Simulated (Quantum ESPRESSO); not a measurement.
# Strain and the band edges of Na2S

Wanted: volume and shear deformation potentials of Na2S, with elastic constants from the same runs.

Method: DFT PBEsol, scalar-relativistic, plane waves, PseudoDojo norm-conserving pseudopotentials, in Quantum ESPRESSO 7.5.

The database entry behind the starting cell differs from later determinations by our own check (about 0.15 % long), so it need not match the best structure at ambient conditions.

## 1. The starting structure

Symmetry: Fm-3m, No. 225, cubic system. Conventional cell: a = 6.547 Å, b = 6.547 Å, c = 6.547 Å, α = 90.00°, β = 90.00°, γ = 90.00°. Na has 4 S at 2.83 Å nearest. Nearest to S lie 8 Na at 2.83 Å. Farther neighbours and most contacts between anions are not listed.

## 2. Ground state

The self-consistent density of the unstrained cell, on which its band runs build.

Input file scf.in:

```
&control
   calculation = 'scf'
   prefix = 'x'
   outdir = './tmp'
   pseudo_dir = './pseudo'
   tprnfor = .true.
   tstress = .true.
/
&system
   ibrav = 0
   nat = 3
   ntyp = 2
   ecutwfc = 88.0
   occupations = 'fixed'
   nbnd = 14
/
&electrons
   conv_thr = 1.0d-12
   mixing_beta = 0.7
   electron_maxstep = 100
/
ATOMIC_SPECIES
 Na     22.9898  Na.upf
 S      32.0600  S.upf
CELL_PARAMETERS angstrom
     0.000000000    3.273500000    3.273500000
     3.273500000    0.000000000    3.273500000
     3.273500000    3.273500000    0.000000000
ATOMIC_POSITIONS crystal
 Na     0.250000000   0.250000000   0.250000000
 Na     0.750000000   0.750000000   0.750000000
 S      0.000000000   0.000000000   0.000000000
K_POINTS automatic
 8 8 8 0 0 0
```

On the command line:

```
> OMP_NUM_THREADS=1 mpirun -n 4 pw.x -nk 4 -in scf.in > scf.out
```

The log of the run:

```text
Program PWSCF v.7.5

     This program is part of the open-source Quantum ESPRESSO suite
     for quantum simulation of materials; please cite
         "P. Giannozzi et al., J. Phys.:Condens. Matter 21 395502 (2009);
         "P. Giannozzi et al., J. Phys.:Condens. Matter 29 465901 (2017);
         "P. Giannozzi et al., J. Chem. Phys. 152 154105 (2020);
     in publications or presentations arising from this work. More details at

     Message from routine setup:
[...]
Total force =     0.000000     Total SCF correction =     0.000000

     Computing stress (Cartesian axis) and pressure

          total   stress  (Ry/bohr**3)                   (kbar)     P=       -5.66
[...]
0.00000000  -0.00003845   0.00000000            0.00       -5.66        0.00
   0.00000000   0.00000000  -0.00003845            0.00        0.00       -5.66

     Writing all to output data dir ./tmp/x.save/ :
     XML data file, charge density, pseudopotentials, collected wavefunctions

   JOB DONE.
[key lines of the parts left out:]
!    total energy              =    -204.79795246 Ry
convergence has been achieved in  12 iterations
```

The job ended after 20 s (4 MPI ranks of Intel Xeon Platinum 8559C (Emerald Rapids), shared host; peak memory 0.11 GiB).

Numbers from this step:

- free energy: -2786.4181 eV
- energy per atom: -928.8060 eV
- volume per atom: 23.39 Å³
- pressure: -0.5660 GPa
- gap on the ground-state mesh: 2.358 eV

At this level the gap is 2.36 eV on the k-mesh of the self-consistent run, which can miss the band edges.

## 3. Curvature at the band edges

Central differences along 13 directions give the curvature at each extremum. Two step lengths are used, which the caption names.

Input file bands.in:

```
&control
  verbosity = 'high'
   calculation = 'bands'
   prefix = 'x'
   outdir = './tmp'
   pseudo_dir = './pseudo'
/
&system
  nbnd = 21
   ibrav = 0
   nat = 3
   ntyp = 2
   ecutwfc = 88.0
   occupations = 'fixed'
/
&electrons
  diago_full_acc = .true.
  diago_thr_init = 1.0d-9
   conv_thr = 1.0d-12
   mixing_beta = 0.7
   electron_maxstep = 100
/
ATOMIC_SPECIES
 Na     22.9898  Na.upf
 S      32.0600  S.upf
CELL_PARAMETERS angstrom
     0.000000000    3.273500000    3.273500000
     3.273500000    0.000000000    3.273500000
     3.273500000    3.273500000    0.000000000
ATOMIC_POSITIONS crystal
 Na     0.250000000   0.250000000   0.250000000
 Na     0.750000000   0.750000000   0.750000000
 S      0.000000000   0.000000000   0.000000000
K_POINTS crystal
 106
   0.000000000  0.000000000  0.000000000 1
   0.000000000  0.004167950  0.004167950 1
   0.004167950  0.000000000  0.004167950 1
   0.004167950  0.004167950  0.000000000 1
   0.002947185  0.002947185  0.005894371 1
  -0.002947185  0.002947185  0.000000000 1
   0.002947185  0.005894371  0.002947185 1
  -0.002947185  0.000000000  0.002947185 1
      [... 98 more points cut here ...]
```

On the command line:

```
> OMP_NUM_THREADS=1 mpirun -n 4 pw.x -nk 4 -in bands.in > bands.out
```

The log of the run:

```text
[banner, memory and clock lines left out]
Program PWSCF v.7.5

     Atomic positions and unit cell read from directory:
     ./tmp/x.save/

     Message from routine setup:
     using ibrav=0 with symmetry is DISCOURAGED, use correct ibrav instead

     G-vector sticks info

     bravais-lattice index     =            0
     lattice parameter (alat)  =       8.7484  a.u.
     unit-cell volume          =     473.4386 (a.u.)^3
     number of atoms/cell      =            3
     number of atomic types    =            2
     number of electrons       =        24.00
[...]
11.1520  11.1545  12.9703  12.9703  12.9714

          k =-0.0000 0.0059 0.0000 (  6615 PWs)   bands (ev):

[...]
11.1520  11.1545  12.9703  12.9703  12.9714

          k =-0.0000-0.0000 0.0059 (  6615 PWs)   bands (ev):

[...]
11.1520  11.1545  12.9703  12.9703  12.9714

     [... levels at further points cut ...]
          k = 0.0128-0.0128-0.0128 (  6615 PWs)   bands (ev):

   -48.1226 -48.1106 -20.2493 -20.2492 -20.2492 -20.1953 -20.1952 -20.1952
    -8.2396   1.8723   1.8819   1.8819   4.2525   9.5094   9.5172   9.5172
    11.1403  11.1403  12.9570  12.9926  12.9926

     XML data file, pseudopotentials, collected wavefunctions
```

The job ended after 23 s (4 MPI ranks; peak memory 0.08 GiB).

This step gave:

```
gap                             : 2.358 eV
least direct gap at the extrema : 2.358 eV
```

Principal masses from central differences at 0.008 and 0.03 1/Å; none where several bands meet, where no mass tensor could be fitted or where the gap at the point is too small for a parabola; 0.04 and 0.08 1/Å away from Γ, extrapolated to zero step, since the plane-wave count jumps with k. Band extrema:

```tsv
band	point	k1	k2	k3	valleys in the zone	degeneracy	E - E_VBM (eV)	direct gap there (eV)	m1 (m_e)	m2 (m_e)	m3 (m_e)	DOS mass of one valley (m_e)	conductivity mass (m_e)	non-parabolicity (1/eV)
conduction	Γ	0	0	0	1	1	2.358	2.358	0.278	0.278	0.278	0.278	0.278	-
valence	Γ	0	0	0	1	3	0	2.358	-	-	-	-	-	-
```

The refined gap is 2.358 eV, within a few meV of the value on the ground-state mesh. The valence top is threefold here, which spin–orbit coupling would split.

## 4. Ground state of the strained cell: uniform, +1 %

Uniform scaling of the cell gives the volume potentials and the stiffness against it.

The cell differs from the one that the last finished run ended in (a 4.629 → 4.676 Å, b 4.629 → 4.676 Å, c 4.629 → 4.676 Å).

scf.in: that of step 2 with these lines changed.

```diff
@@ -17,3 +17,3 @@
 &electrons
-   conv_thr = 1.0d-12
+   conv_thr = 1.0d-10
    mixing_beta = 0.7
@@ -25,5 +25,5 @@
 CELL_PARAMETERS angstrom
-     0.000000000    3.273500000    3.273500000
-     3.273500000    0.000000000    3.273500000
-     3.273500000    3.273500000    0.000000000
+     0.000000000    3.306235000    3.306235000
+     3.306235000    0.000000000    3.306235000
+     3.306235000    3.306235000    0.000000000
 ATOMIC_POSITIONS crystal
@@ -33,2 +33,2 @@
 K_POINTS automatic
- 8 8 8 0 0 0
+ 6 6 6 0 0 0
```

On the command line:

```
> OMP_NUM_THREADS=1 mpirun -n 4 pw.x -nk 4 -in scf.in > scf.out
```

The log of the run:

```text
[banner, memory and clock lines left out]
Program PWSCF v.7.5

     Message from routine setup:
     using ibrav=0 with symmetry is DISCOURAGED, use correct ibrav instead

     G-vector sticks info

     bravais-lattice index     =            0
     lattice parameter (alat)  =       8.8358  a.u.
     unit-cell volume          =     487.7842 (a.u.)^3
     number of atoms/cell      =            3
     number of atomic types    =            2
     number of electrons       =        24.00
[...]
atom    3 type  2   force =    -0.00000000    0.00000000   -0.00000000

     Total force =     0.000000     Total SCF correction =     0.000000

     Computing stress (Cartesian axis) and pressure

          total   stress  (Ry/bohr**3)                   (kbar)     P=      -13.21
[...]
-0.00000000  -0.00008977   0.00000000           -0.00      -13.21        0.00
  -0.00000000   0.00000000  -0.00008977           -0.00        0.00      -13.21

     XML data file, charge density, pseudopotentials, collected wavefunctions
[key lines of the parts left out:]
!    total energy              =    -204.79701723 Ry
convergence has been achieved in  11 iterations
```

Wall time 12 s (4 MPI ranks); peak memory 0.26 GiB; 47 s of CPU time.

The run ends at a pressure of -1.32 GPa.

## 5. Strained cell: uniform, +1 %

The levels at the band extrema in this cell.

Input file bands.in:

```
&control
  verbosity = 'high'
   calculation = 'bands'
   prefix = 'x'
   outdir = './tmp'
   pseudo_dir = './pseudo'
/
&system
  nbnd = 20
   ibrav = 0
   nat = 3
   ntyp = 2
   ecutwfc = 88.0
   occupations = 'fixed'
/
&electrons
  diago_full_acc = .true.
  diago_thr_init = 1.0d-9
   conv_thr = 1.0d-10
   mixing_beta = 0.7
   electron_maxstep = 100
/
ATOMIC_SPECIES
 Na     22.9898  Na.upf
 S      32.0600  S.upf
CELL_PARAMETERS angstrom
     0.000000000    3.306235000    3.306235000
     3.306235000    0.000000000    3.306235000
     3.306235000    3.306235000    0.000000000
ATOMIC_POSITIONS crystal
 Na     0.250000000   0.250000000   0.250000000
 Na     0.750000000   0.750000000   0.750000000
 S      0.000000000   0.000000000   0.000000000
K_POINTS crystal
 2
   0.000000000  0.000000000  0.000000000 1
   0.000000000  0.000000000  0.000000000 1
```

On the command line:

```
> OMP_NUM_THREADS=1 mpirun -n 4 pw.x -nk 4 -in bands.in > bands.out
```

The log of the run:

```text
[banner, memory and clock lines left out]
Program PWSCF v.7.5

     Atomic positions and unit cell read from directory:
     ./tmp/x.save/

     Message from routine setup:
     using ibrav=0 with symmetry is DISCOURAGED, use correct ibrav instead

     Message from routine divide_et_impera:
     suboptimal parallelization: some nodes have no k-points

     G-vector sticks info

     bravais-lattice index     =            0
     lattice parameter (alat)  =       8.8358  a.u.
     unit-cell volume          =     487.7842 (a.u.)^3
     number of atoms/cell      =            3
[...]
Computing kpt #:     1  of     1 on this pool

     ethr =  1.00E-09,  avg # of iterations = 21.0

     End of band structure calculation

          k = 0.0000 0.0000 0.0000 (  6855 PWs)   bands (ev):

   -48.3642 -48.3538 -20.4862 -20.4862 -20.4862 -20.4371 -20.4371 -20.4371
    -8.3754   1.7078   1.7078   1.7078   3.9735   9.2406   9.2406   9.2406
    10.9097  10.9097  12.6318  12.6318

          k = 0.0000 0.0000 0.0000 (  6855 PWs)   bands (ev):

   -48.3642 -48.3538 -20.4862 -20.4862 -20.4862 -20.4371 -20.4371 -20.4371
    -8.3754   1.7078   1.7078   1.7078   3.9735   9.2406   9.2406   9.2406
    10.9097  10.9097  12.6318  12.6318

     XML data file, pseudopotentials, collected wavefunctions
```

The job ended after 2.8 s (4 MPI ranks; peak memory 0.26 GiB).

From the highest filled level of the list; bands 1 to 12 are filled. Levels at the listed points:

```tsv
k1	k2	k3	band 10 (eV)	band 11 (eV)	band 12 (eV)	band 13 (eV)	band 14 (eV)	band 15 (eV)
0	0	0	0	0	0	2.266	7.533	7.533
0	0	0	0	0	0	2.266	7.533	7.533
```

## 6. Ground state of the strained cell: uniform, -1 %

The opposite sign, so that central differences cancel the even orders.

The cell differs from the one that the last finished run ended in (a 4.676 → 4.583 Å, b 4.676 → 4.583 Å, c 4.676 → 4.583 Å).

scf.in: that of step 4 with these lines changed.

```diff
@@ -25,5 +25,5 @@
 CELL_PARAMETERS angstrom
-     0.000000000    3.306235000    3.306235000
-     3.306235000    0.000000000    3.306235000
-     3.306235000    3.306235000    0.000000000
+     0.000000000    3.240765000    3.240765000
+     3.240765000    0.000000000    3.240765000
+     3.240765000    3.240765000    0.000000000
 ATOMIC_POSITIONS crystal
```

On the command line:

```
> OMP_NUM_THREADS=1 mpirun -n 4 pw.x -nk 4 -in scf.in > scf.out
```

The log of the run:

```text
[banner, memory and clock lines left out]
Program PWSCF v.7.5

     Message from routine setup:
     using ibrav=0 with symmetry is DISCOURAGED, use correct ibrav instead

     G-vector sticks info

     bravais-lattice index     =            0
     lattice parameter (alat)  =       8.6609  a.u.
     unit-cell volume          =     459.3770 (a.u.)^3
     number of atoms/cell      =            3
     number of atomic types    =            2
     number of electrons       =        24.00
[...]
atom    3 type  2   force =     0.00000000    0.00000000    0.00000000

     Total force =     0.000000     Total SCF correction =     0.000000

     Computing stress (Cartesian axis) and pressure

          total   stress  (Ry/bohr**3)                   (kbar)     P=        3.04
[...]
-0.00000000   0.00002064  -0.00000000           -0.00        3.04       -0.00
  -0.00000000  -0.00000000   0.00002064           -0.00       -0.00        3.04

     XML data file, charge density, pseudopotentials, collected wavefunctions
[key lines of the parts left out:]
!    total energy              =    -204.79807768 Ry
convergence has been achieved in  10 iterations
```

Run time: 10 s. Hardware: 4 MPI ranks; peak memory 0.26 GiB; 41 s of CPU time.

The run ends at a pressure of 0.30 GPa.

## 7. Strained cell: uniform, -1 %

bands.in: that of step 5 with these lines changed.

```diff
@@ -26,5 +26,5 @@
 CELL_PARAMETERS angstrom
-     0.000000000    3.306235000    3.306235000
-     3.306235000    0.000000000    3.306235000
-     3.306235000    3.306235000    0.000000000
+     0.000000000    3.240765000    3.240765000
+     3.240765000    0.000000000    3.240765000
+     3.240765000    3.240765000    0.000000000
 ATOMIC_POSITIONS crystal
```

On the command line:

```
> OMP_NUM_THREADS=1 mpirun -n 4 pw.x -nk 4 -in bands.in > bands.out
```

The log of the run:

```text
[banner, memory and clock lines left out]
Program PWSCF v.7.5

     Atomic positions and unit cell read from directory:
     ./tmp/x.save/

     Message from routine setup:
     using ibrav=0 with symmetry is DISCOURAGED, use correct ibrav instead

     Message from routine divide_et_impera:
     suboptimal parallelization: some nodes have no k-points

     G-vector sticks info

     bravais-lattice index     =            0
     lattice parameter (alat)  =       8.6609  a.u.
     unit-cell volume          =     459.3770 (a.u.)^3
     number of atoms/cell      =            3
[...]
Computing kpt #:     1  of     1 on this pool

     ethr =  1.00E-09,  avg # of iterations = 19.0

     End of band structure calculation

          k = 0.0000 0.0000 0.0000 (  6375 PWs)   bands (ev):

   -47.8743 -47.8607 -20.0061 -20.0061 -20.0061 -19.9466 -19.9466 -19.9466
    -8.0987   2.0660   2.0660   2.0660   4.5200   9.7987   9.7987   9.7987
    11.4070  11.4070  13.3200  13.3200

          k = 0.0000 0.0000 0.0000 (  6375 PWs)   bands (ev):

   -47.8743 -47.8607 -20.0061 -20.0061 -20.0061 -19.9466 -19.9466 -19.9466
    -8.0987   2.0660   2.0660   2.0660   4.5200   9.7987   9.7987   9.7987
    11.4070  11.4070  13.3200  13.3200

     XML data file, pseudopotentials, collected wavefunctions
```

The job ended after 2.2 s (4 MPI ranks; peak memory 0.26 GiB).

From the highest filled level of the list; bands 1 to 12 are filled. Levels at the listed points:

```tsv
k1	k2	k3	band 10 (eV)	band 11 (eV)	band 12 (eV)	band 13 (eV)	band 14 (eV)	band 15 (eV)
0	0	0	0	0	0	2.454	7.733	7.733
0	0	0	0	0	0	2.454	7.733	7.733
```

## 8. Ground state of the strained cell: along z, +1 %

A stretch along z lowers the symmetry: it can split degenerate edges and shift valleys on the z axis against those on x and y.

The cell differs from the one that the last finished run ended in (a 4.583 → 4.653 Å, b 4.583 → 4.653 Å, c 4.583 → 4.629 Å, γ 60.0 → 59.7°).

scf.in: that of step 6 with these lines changed.

```diff
@@ -25,5 +25,5 @@
 CELL_PARAMETERS angstrom
-     0.000000000    3.240765000    3.240765000
-     3.240765000    0.000000000    3.240765000
-     3.240765000    3.240765000    0.000000000
+     0.000000000    3.273500000    3.306235000
+     3.273500000    0.000000000    3.306235000
+     3.273500000    3.273500000    0.000000000
 ATOMIC_POSITIONS crystal
```

On the command line:

```
> OMP_NUM_THREADS=1 mpirun -n 4 pw.x -nk 4 -in scf.in > scf.out
```

The log of the run:

```text
[banner, memory and clock lines left out]
Program PWSCF v.7.5

     Message from routine setup:
     using ibrav=0 with symmetry is DISCOURAGED, use correct ibrav instead

     G-vector sticks info

     bravais-lattice index     =            0
     lattice parameter (alat)  =       8.7922  a.u.
     unit-cell volume          =     478.1730 (a.u.)^3
     number of atoms/cell      =            3
     number of atomic types    =            2
     number of electrons       =        24.00
[...]
atom    3 type  2   force =    -0.00000000    0.00000000    0.00000000

     Total force =     0.000000     Total SCF correction =     0.000000

     Computing stress (Cartesian axis) and pressure

          total   stress  (Ry/bohr**3)                   (kbar)     P=       -8.29
[...]
-0.00000000  -0.00004764  -0.00000000           -0.00       -7.01       -0.00
  -0.00000000  -0.00000000  -0.00007387           -0.00       -0.00      -10.87

     XML data file, charge density, pseudopotentials, collected wavefunctions
[key lines of the parts left out:]
!    total energy              =    -204.79767890 Ry
convergence has been achieved in  11 iterations
```

The job ended after 16 s (4 MPI ranks; peak memory 0.26 GiB; 62 s of CPU time).

The run ends at a pressure of -0.83 GPa.

## 9. Strained cell: along z, +1 %

bands.in: that of step 7 with these lines changed.

```diff
@@ -26,5 +26,5 @@
 CELL_PARAMETERS angstrom
-     0.000000000    3.240765000    3.240765000
-     3.240765000    0.000000000    3.240765000
-     3.240765000    3.240765000    0.000000000
+     0.000000000    3.273500000    3.306235000
+     3.273500000    0.000000000    3.306235000
+     3.273500000    3.273500000    0.000000000
 ATOMIC_POSITIONS crystal
```

On the command line:

```
> OMP_NUM_THREADS=1 mpirun -n 4 pw.x -nk 4 -in bands.in > bands.out
```

The log of the run:

```text
[banner, memory and clock lines left out]
Program PWSCF v.7.5

     Atomic positions and unit cell read from directory:
     ./tmp/x.save/

     Message from routine setup:
     using ibrav=0 with symmetry is DISCOURAGED, use correct ibrav instead

     Message from routine divide_et_impera:
     suboptimal parallelization: some nodes have no k-points

     G-vector sticks info

     bravais-lattice index     =            0
     lattice parameter (alat)  =       8.7922  a.u.
     unit-cell volume          =     478.1730 (a.u.)^3
     number of atoms/cell      =            3
[...]
Computing kpt #:     1  of     1 on this pool

     ethr =  1.00E-09,  avg # of iterations = 31.0

     End of band structure calculation

          k = 0.0000 0.0000 0.0000 (  6671 PWs)   bands (ev):

   -48.2041 -48.1927 -20.3319 -20.3319 -20.3240 -20.2771 -20.2771 -20.2762
    -8.2855   1.8117   1.8298   1.8298   4.1502   9.4215   9.4215   9.4253
    11.0087  11.1349  12.7348  12.9181

          k = 0.0000 0.0000 0.0000 (  6671 PWs)   bands (ev):

   -48.2041 -48.1927 -20.3319 -20.3319 -20.3240 -20.2771 -20.2771 -20.2762
    -8.2855   1.8117   1.8298   1.8298   4.1502   9.4215   9.4215   9.4253
    11.0087  11.1349  12.7348  12.9181

     XML data file, pseudopotentials, collected wavefunctions
```

Elapsed: 1.9 s, on 4 MPI ranks; peak memory 0.26 GiB.

From the highest filled level of the list; bands 1 to 12 are filled. Levels at the listed points:

```tsv
k1	k2	k3	band 10 (eV)	band 11 (eV)	band 12 (eV)	band 13 (eV)	band 14 (eV)	band 15 (eV)
0	0	0	-0.0181	0	0	2.32	7.592	7.592
0	0	0	-0.0181	0	0	2.32	7.592	7.592
```

[end of part 1 of 2]

[Launcher and loader lines and one remark on files are left out of these logs.]

[Logs are printed without paths, hosts, clocks, repeated set-up lines and the standing remarks that a program may print on its own settings, such as how far it seeks lower states.]

[Hosts, paths, dates, database ids (printed as entryN), source tags and the programs' standing remarks are cut or masked in the printed files.]
